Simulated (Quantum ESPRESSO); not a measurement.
# Collinear magnetic orders of FeI2 with Quantum ESPRESSO

Does FeI2 prefer parallel or opposed moments?

Program: Quantum ESPRESSO 7.5. Level of theory: PBE with U = 4.5 eV on Fe d (ortho-atomic projectors); plane waves with GBRV 1.5 PBE potentials, no spin-orbit coupling. Results are calculated unless marked as measured.

This is a report of a sequence of runs, with most program output left out.

The database entry behind the starting cell has ideal inner coordinates that were not refined, so it need not match the best structure at ambient conditions.

### 1. The starting structure

Symmetry: P-3m1, No. 164, trigonal system. Conventional cell: a = 4.040 Å, b = 4.040 Å, c = 6.750 Å, α = 90.00°, β = 90.00°, γ = 120.00°. Nearest to Fe lie 6 I at 2.88 Å. Nearest to I lie 3 Fe at 2.88 Å. Farther neighbours and most contacts between anions are not listed.

The cell comes from the Crystallography Open Database.

### 2. Run 1, typed as ferro +

The signs are those of the starting moments on the seeded atoms, the atoms that are given a moment.

pw.in

```
&CONTROL
  calculation = 'scf'
  prefix = 'pwscf'
  outdir = './tmp'
  pseudo_dir = './pseudo'
  disk_io = 'nowf'
  tprnfor = .true.
  tstress = .true.
/
&SYSTEM
  ibrav = 0
  celldm(1) = 8
  nat = 3
  ntyp = 2
  ecutwfc = 40
  ecutrho = 280
  nbnd = 24
  occupations = 'smearing'
  smearing = 'fd'
  degauss = 0.00734986
  nspin = 2
  starting_magnetization(1) = 0.25
  starting_magnetization(2) = 0
/
&ELECTRONS
  conv_thr = 6d-09
  electron_maxstep = 150
  mixing_beta = 0.3
/
ATOMIC_SPECIES
Fe     55.8450 fe_pbe_v1.5.uspp.F.UPF
I     126.9045 i_pbe_v1.uspp.F.UPF
CELL_PARAMETERS alat
   0.9543116929360    0.0000000000000    0.0000000000000
  -0.4771558464680    0.8264581692137    0.0000000000000
   0.0000000000000    0.0000000000000    1.5944564176530
ATOMIC_POSITIONS crystal
Fe      0.0000000000    0.0000000000    0.0000000000
I       0.3333333333    0.6666666667    0.2500000000
I       0.6666666667    0.3333333333    0.7500000000
K_POINTS automatic
6 6 4 0 0 0
HUBBARD {ortho-atomic}
U Fe-3d 4.5000
```

Launch:

```bash
$ OMP_NUM_THREADS=1 mpirun -n 2 pw.x -nk 2 -in pw.in > pw.out
```

The job ended after 69 s (2 MPI ranks of Intel Xeon Platinum 8259CL at 2.50GHz (Skylake/Cascade Lake), shared host; peak memory 0.39 GiB; 2.3 min of CPU time).

Spin moment in the atom's sphere by atom:

| atom | spin moment in the atom's sphere (μB) |
| --- | --- |
| Fe1 | 3.62 |
| I2 | 0.11 |
| I3 | 0.11 |

Numbers from this step:

- smearing term TS: 0.08487 eV
- pressure: 0.7086 GPa
- magnetization: 3.998 μB
- absolute magnetization: 4.026 μB
- final state: ferromagnetic

### 3. Run 2, typed as antiferro q=(0,1/2,0) +−

The cell is doubled to 6 atoms to hold this order. The wavevector q is in fractions of the reciprocal vectors of the crystal's primitive cell, as the cells of these inputs are built from it; moments change sign between cells as cos(2π q·R).

pw.in

```
&CONTROL
  calculation = 'scf'
  prefix = 'pwscf'
  outdir = './tmp'
  pseudo_dir = './pseudo'
  disk_io = 'nowf'
  tprnfor = .true.
  tstress = .true.
/
&SYSTEM
  ibrav = 0
  celldm(1) = 8
  nat = 6
  ntyp = 3
  ecutwfc = 40
  ecutrho = 280
  nbnd = 40
  occupations = 'smearing'
  smearing = 'fd'
  degauss = 0.00734986
  nspin = 2
  starting_magnetization(1) = 0.25
  starting_magnetization(2) = -0.25
  starting_magnetization(3) = 0
/
&ELECTRONS
  conv_thr = 1.2d-08
  electron_maxstep = 150
  mixing_beta = 0.3
/
ATOMIC_SPECIES
Fe1    55.8450 fe_pbe_v1.5.uspp.F.UPF
Fe2    55.8450 fe_pbe_v1.5.uspp.F.UPF
I     126.9045 i_pbe_v1.uspp.F.UPF
CELL_PARAMETERS alat
   0.9543116929360    0.0000000000000    0.0000000000000
  -0.9543116929360    1.6529163384274    0.0000000000000
   0.0000000000000    0.0000000000000    1.5944564176530
ATOMIC_POSITIONS crystal
Fe1     0.0000000000    0.0000000000    0.0000000000
Fe2     0.0000000000    0.5000000000    0.0000000000
I       0.3333333333    0.3333333334    0.2500000000
I       0.3333333333    0.8333333333    0.2500000000
I       0.6666666667    0.1666666666    0.7500000000
I       0.6666666667    0.6666666666    0.7500000000
K_POINTS automatic
6 3 4 0 0 0
HUBBARD {ortho-atomic}
U Fe1-3d 4.5000
U Fe2-3d 4.5000
```

Run time: 30 min. Hardware: 2 MPI ranks; peak memory 0.8 GiB.

Residual by cycle:

cycle, log10 residual and a bar from the least value:
```
        1        0.7 ##############################
       15       -2.2 ################
       28       -3.2 ############
       42       -3.6 ##########
       55       -3.3 ############
       69       -4.0 ########
       82       -3.4 ###########
       96       -3.5 ###########
      109       -5.0 ####
      123       -5.3 ##
      136       -5.4 ##
      150       -5.8
```

The run stopped without converging, so none of its numbers is a property of the system.

After 150 cycles the residual stands at 1.5e-6, still falling. The cap of 150 cycles in the input ended the loop.

### 4. An input with a fault

As a test, an input with a fault in it is run.

pw.in

```
&CONTROL
  calculation = 'scf'
  prefix = 'pwscf'
  outdir = './tmp'
  pseudo_dir = './pseudo'
  disk_io = 'nowf'
  tprnfor = .true.
  tstress = .true.
/
&SYSTEM
  ibrav = 0
  nat = 3
  ntyp = 2
  lda_plus_u = .true.
  Hubbard_U(1) = 4.0
  ecutwfc = 40
  ecutrho = 280
  nbnd = 24
  occupations = 'smearing'
  smearing = 'fd'
  degauss = 0.00734986
  nspin = 2
  starting_magnetization(1) = 0.25
  starting_magnetization(2) = 0
/
&ELECTRONS
  conv_thr = 6d-09
  electron_maxstep = 100
  mixing_beta = 0.3
/
ATOMIC_SPECIES
Fe     55.8450 fe_pbe_v1.5.uspp.F.UPF
I     126.9045 i_pbe_v1.uspp.F.UPF
CELL_PARAMETERS angstrom
   4.0400000000    0.0000000000    0.0000000000
  -2.0200000000    3.4987426313    0.0000000000
   0.0000000000    0.0000000000    6.7500000000
ATOMIC_POSITIONS crystal
Fe      0.0000000000    0.0000000000    0.0000000000
I       0.3333333333    0.6666666667    0.2500000000
I       0.6666666667    0.3333333333    0.7500000000
K_POINTS automatic
6 6 4 0 0 0
```

It took 0.81 s on 2 MPI ranks; peak memory 0.05 GiB.

The input was rejected at the start.

The program's message: “system_checkin (1): DFT+Hubbard input syntax has changed since v7.1”

The fault put into the input: the old Hubbard keywords.

### 5. Occupations of the corrected shells in the lowest state

Occupations of the Hubbard shells:

| block | type | shell | spin | electrons | occupation numbers |
| --- | --- | --- | --- | --- | --- |
| 1 | Fe | 3d | up | 4.952 | 0.989 0.989 0.990 0.992 0.992 |
| 1 | Fe | 3d | down | 1.297 | 0.017 0.077 0.077 0.563 0.563 |

### 6. What came out

```json
{"state of the parallel start": "ferromagnetic (from ferro +)", "largest site moment": "3.62 μB"}
```

What this shows: No opposed start converged, so the orders are not ranked. Energies are free energies at an electronic temperature of 1160 K, which lowers moments and differences where the moments are itinerant. The smearing term is large for its width, so states at the Fermi level are partly filled: at this level the cell is a metal or has a gap of a few widths at most. Degenerate orbitals of a corrected shell are partly filled. Whether a state of lower symmetry lies under this one was not tested; under a U it often does.

[Logs and program files are shortened in this print: banners, set-up blocks, solver, clock and traceback lines can be left out without a mark of their own.]

[Logs are printed without paths, hosts, clocks, repeated set-up lines and the standing remarks that a program may print on its own settings, such as how far it seeks lower states.]

[Hosts, paths, dates, database ids (printed as entryN), source tags and the programs' standing remarks are cut or masked in the printed files.]

[Where a cell is said to come from a database of computed structures, the database is the Materials Project.]
